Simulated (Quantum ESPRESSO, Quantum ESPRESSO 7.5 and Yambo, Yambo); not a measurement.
# CdS (Greenockite): Bethe-Salpeter spectra with Yambo

Wanted: excitons and ε₂ of CdS (Greenockite), with cost.

Method: PBE and many-body steps on it, plane waves, in Quantum ESPRESSO 7.5 and Yambo 5.3.0.

## (1) Starting point

Symmetry: P6_3mc, No. 186, hexagonal system. Conventional cell: a = 4.137 Å, b = 4.137 Å, c = 6.714 Å, α = 90.00°, β = 90.00°, γ = 120.00°. Nearest to Cd lie 4 S at 2.52 to 2.53 Å. S has 4 Cd at 2.52 to 2.53 Å nearest. Farther neighbours and most contacts between anions are not listed.

The cell and positions come from the Crystallography Open Database and are kept as given unless a step says otherwise.

## (2) Empty states on the mesh, 3×3×2 mesh, 172 bands

This step: Quantum ESPRESSO 7.5; DFT, PBE, plane waves, norm-conserving pseudopotentials.

The sums over transitions need many empty states on a uniform mesh; this step solves for them.

Contents of pw.in:

```
&control
  calculation = 'nscf'
  prefix = 'x'
  outdir = 'o'
  pseudo_dir = 'pseudo'
/
&system
  ibrav = 0
  nat = 4
  ntyp = 2
  ecutwfc = 94.0
  nbnd = 172
  force_symmorphic = .true.
/
&electrons
  conv_thr = 1e-9
  electron_maxstep = 80
  diago_full_acc = .true.
  diago_thr_init = 5e-6
/
ATOMIC_SPECIES
  Cd 112.41 Cd.upf
  S 32.06 S.upf
CELL_PARAMETERS angstrom
  4.1370000000 -0.0000000000 0.0000000000
  -2.0685000000 3.5827470955 0.0000000000
  0.0000000000 0.0000000000 6.7144000000
ATOMIC_POSITIONS crystal
  Cd 0.6666666667 0.3333333333 0.0000000000
  Cd 0.3333333333 0.6666666667 0.5000000000
  S 0.6666666667 0.3333333333 0.3750000000
  S 0.3333333333 0.6666666667 0.8750000000
K_POINTS automatic
  3 3 2 0 0 0
```

Launch:

```console
$ OMP_NUM_THREADS=1 mpirun -n 8 pw.x -nk 4 -in pw.in > pw.out
```

The program printed:

```text
Program PWSCF v.7.5 starts

     This program is part of the open-source Quantum ESPRESSO suite
     for quantum simulation of materials; please cite
         "P. Giannozzi et al., J. Phys.:Condens. Matter 21 395502 (2009);
         "P. Giannozzi et al., J. Phys.:Condens. Matter 29 465901 (2017);
         "P. Giannozzi et al., J. Chem. Phys. 152 154105 (2020);
     in publications or presentations arising from this work. More details at

     Atomic positions and unit cell read from directory:
     o/x.save/

     Message from routine setup:
[...]
37.7996  38.8198  39.0810  39.4437  40.3761  40.3774  40.5961  40.7104
     [... 10 further rows ...]
    71.2063  71.5376  71.7543  72.0912  72.5545  73.3488  73.4044  73.5601
    73.7562  74.3713  74.3817  74.9500

          k = 0.0000 0.3849-0.3081 ( 10356 PWs)   bands (ev):

     [... further k-points ...]

     highest occupied, lowest unoccupied level (ev):     6.9368    8.1553

     XML data file, pseudopotentials, collected wavefunctions

=------------------------------------------------------------------------------=
   JOB DONE.
=------------------------------------------------------------------------------=
```

Wall time 28 s (8 MPI ranks of Arm Neoverse V2, shared host); peak memory 1 GiB.

Numbers from this step:

| Item | Value |
| --- | --- |
| gap | 1.219 eV |
| k of the valence top | 0, 0, 0 |
| k of the conduction bottom | 0, 0, 0 |
| least direct gap | 1.219 eV |
| k points computed | 6 |
| lowest point of the top converged band, above the valence top | 67.8380 eV |

On this mesh the gap is 1.219 eV.

The density comes from a self-consistent run that is not shown.

## (3) Conversion and set-up

This step: Yambo 5.3.0; conversion and set-up on PBE, plane waves, norm-conserving pseudopotentials.

The states are converted to the many-body program's format and the q mesh is built.

Launch:

```console
$ (cd o/x.save; p2y > p2y.log; mv SAVE ../..); yambo > setup.log
```

The program printed:

```text
 Yambo, version 5.3.0

 [02] CORE Variables Setup
 =========================

  [02.01] Unit cells
  ==================

  Cell kind             :  HCP
  Atoms in the cell     :  Cd  S
  number of Cd atoms    :  2
  number of S  atoms    :  2

  List of atomic masses
  Mass of Cd    :  112.4100
  Mass of S     :  32.06000

  List of atomic coordinates    : [cc]
  Cd1       :  3.908898  2.256804  0.000000  order 1
  Cd2       : -0.39089E-09   4.5136       6.3442      order 2
  S1       :  3.908898  2.256804  4.758141  order 3
[...]
IBZ Q-points                                      :   6
 BZ  Q-points                                      :  18

 K/Q-points units:
 rlu = crystal or reduced units; cc = cartesian coordinates; iku = interal k-units

 Q [1]          [rlu]:  0.000000  0.000000  0.000000
 Q [2]          [rlu]:  0.000000  0.000000 -0.500000
 Q [3]          [rlu]:  0.12044E-16  0.33333       0.0000
 Q [4]          [rlu]:  0.12044E-16  0.33333     -0.50000
 Q [5]          [rlu]:  0.333333  0.333333  0.000000
 Q [6]          [rlu]:  0.333333  0.333333 -0.500000

  [03.01] X indexes
  =================

   [03.01.01] Sigma indexes
   ========================

 [06] Game Over & Game summary
```

## (4) Screening and self-energy, 3×3×2 mesh, 172 bands, screening to 129.3 eV

G0W0 replaces the xc potential by the self-energy, built once from these orbitals. Only a window of levels is corrected, while the sums run over the empty bands that the input names.

This step: G0W0 on PBE, plane waves, norm-conserving pseudopotentials.

Contents of gw1.in:

```
HF_and_locXC
gw0
dyson
ppa
em1d
rim_cut
RandQpts= 1000000
RandGvec= 1 RL
EXXRLvcs= 94 Ry
VXCRLvcs= 376 Ry
Chimod= "HARTREE"
% BndsRnXp
 1 | 172 |
%
NGsBlkXp= 9.5 Ry
% LongDrXp
 1 | 1 | 1 |
%
% GbndRnge
 1 | 172 |
%
DysSolver= "n"
ExtendOut
PPAPntXp= 27.21138 eV
% QPkrange
 1 | 1 | 25 | 28 |
%
```

Launch:

```console
$ OMP_NUM_THREADS=1 mpirun -n 8 yambo -F gw1.in -J gw1 -C gw1 > gw1.log
```

The program printed:

```text
 Yambo, version 5.3.0

 [02] CORE Variables Setup
 =========================

  [... cell, symmetries and grids as in the set-up ...]

  [02.05] Energies & Occupations
  ==============================

  [X] === General ===
  [X] Electronic Temperature                        :  0.000000  0.000000 [eV K]
  [X] Bosonic    Temperature                        :  0.000000  0.000000 [eV K]
  [X] Finite Temperature mode                       : no
  [X] El. density                                   :  0.52251E+24 [cm-3]
[...]
Sx RL components                                 :  10299

   QP @ state[ 1 ] K range                          :  1  1
   QP @ state[ 1 ] b range                          :  25  28
   GF energies kind                                 : Perdew, Burke & Ernzerhof(X)+Perdew, Burke & Ernzerhof(C)
   GF WF`s kind                                     : Perdew, Burke & Ernzerhof(X)+Perdew, Burke & Ernzerhof(C)
   Xs energies kind                                 : Perdew, Burke & Ernzerhof(X)+Perdew, Burke & Ernzerhof(C)
   Xs WF`s kind                                     : Perdew, Burke & Ernzerhof(X)+Perdew, Burke & Ernzerhof(C)

 [11] Game Over & Game summary
```

This step gave:

| Property | Result |
| --- | --- |
| G0W0 gap on the points computed | 2.119 eV |
| starting gap on the mesh | 1.219 eV |
| k of the valence top | 0, 0, 0 |
| k of the conduction bottom | 0, 0, 0 |
| least direct G0W0 gap on the computed points | 2.119 eV |

The gap on the mesh goes from 1.22 eV to 2.12 eV, a correction of +0.90 eV.

The gap opens by 0.900 eV; the next steps shift the empty bands rigidly by 0.900 eV. The exciton steps add spin-orbit coupling, which this shift does not hold.

## (5) Empty states on the mesh, 3×3×2 mesh, 98 bands

This step: Quantum ESPRESSO 7.5; DFT, PBE with spin-orbit coupling, plane waves, norm-conserving pseudopotentials.

pw.in, as its differences from that of step 2:

```diff
@@ -11,4 +11,6 @@
   ecutwfc = 94.0
-  nbnd = 172
+  nbnd = 98
   force_symmorphic = .true.
+  noncolin = .true.
+  lspinorb = .true.
 /
```

Launch:

```console
$ OMP_NUM_THREADS=1 mpirun -n 8 pw.x -nk 4 -in pw.in > pw.out
```

The program printed:

```text
[banner, memory and clock lines left out]
Program PWSCF v.7.5 starts

     Atomic positions and unit cell read from directory:
     o/x.save/

     Message from routine setup:
     using ibrav=0 with symmetry is DISCOURAGED, use correct ibrav instead

     bravais-lattice index     =            0
     lattice parameter (alat)  =       7.8178  a.u.
     unit-cell volume          =     671.5920 (a.u.)^3
     number of atoms/cell      =            4
     number of atomic types    =            2
     number of electrons       =        52.00
[...]
25.8966  25.8970

          k = 0.0000 0.0000-0.3081 ( 10360 PWs)   bands (ev):

[...]
27.6071  27.6075

          k = 0.0000 0.3849 0.0000 ( 10331 PWs)   bands (ev):

[...]
21.2860  21.3339  21.4011  21.4486  22.3782  22.5164  22.9363  23.0232
    23.5718  23.5788  23.7079  23.7115  24.3353  24.3490  24.5629  24.5945
    24.7311  24.7403

          k = 0.0000 0.3849-0.3081 ( 10356 PWs)   bands (ev):

     [... further k-points ...]

     highest occupied, lowest unoccupied level (ev):     6.9584    8.1616

     XML data file, pseudopotentials, collected wavefunctions
```

Run time: 27 s. Hardware: 8 MPI ranks; peak memory 1.2 GiB; 3.1 min of CPU time.

Numbers from this step:

- gap: 1.203 eV
- k of the valence top: 0, 0, 0
- k of the conduction bottom: 0, 0, 0
- least direct gap: 1.203 eV
- k points computed: 6
- lowest point of the top converged band, above the valence top: 17.78 eV

On this mesh the gap is 1.203 eV.

The density comes from a self-consistent run that is not shown, made with spin-orbit coupling and fully relativistic files.

## (6) Conversion and set-up

This step: Yambo 5.3.0; conversion and set-up on PBE with spin-orbit coupling, plane waves, norm-conserving pseudopotentials.

Launch:

```console
$ (cd o/x.save; p2y > p2y.log; mv SAVE ../..); yambo > setup.log
```

The program printed:

```text
 Yambo, version 5.3.0

 [02] CORE Variables Setup
 =========================

  [02.01] Unit cells
  ==================

  Cell kind             :  HCP
  Atoms in the cell     :  Cd  S
  number of Cd atoms    :  2
  number of S  atoms    :  2

  List of atomic masses
  Mass of Cd    :  112.4100
  Mass of S     :  32.06000

  List of atomic coordinates    : [cc]
  Cd1       :  3.908898  2.256804  0.000000  order 1
  Cd2       : -0.39089E-09   4.5136       6.3442      order 2
  S1       :  3.908898  2.256804  4.758141  order 3
[...]
IBZ Q-points                                      :   6
 BZ  Q-points                                      :  18

 K/Q-points units:
 rlu = crystal or reduced units; cc = cartesian coordinates; iku = interal k-units

 Q [1]          [rlu]:  0.000000  0.000000  0.000000
 Q [2]          [rlu]:  0.000000  0.000000 -0.500000
 Q [3]          [rlu]:  0.12044E-16  0.33333       0.0000
 Q [4]          [rlu]:  0.12044E-16  0.33333     -0.50000
 Q [5]          [rlu]:  0.333333  0.333333  0.000000
 Q [6]          [rlu]:  0.333333  0.333333 -0.500000

  [03.01] X indexes
  =================

   [03.01.01] Sigma indexes
   ========================

 [06] Game Over & Game summary
```

[end of part 1 of 3]

[Paths, hosts, dates, memory and timing lines, banners, echoed tables and standing remarks are left out of the program output.]

[Logs are printed without paths, hosts, clocks, repeated set-up lines and the standing remarks that a program may print on its own settings, such as how far it seeks lower states.]

[Runs of the session that timed out or met a known fault of the program may be left out.]

[Hosts, paths, dates, database ids (printed as entryN), source tags and the programs' standing remarks are cut or masked in the printed files.]
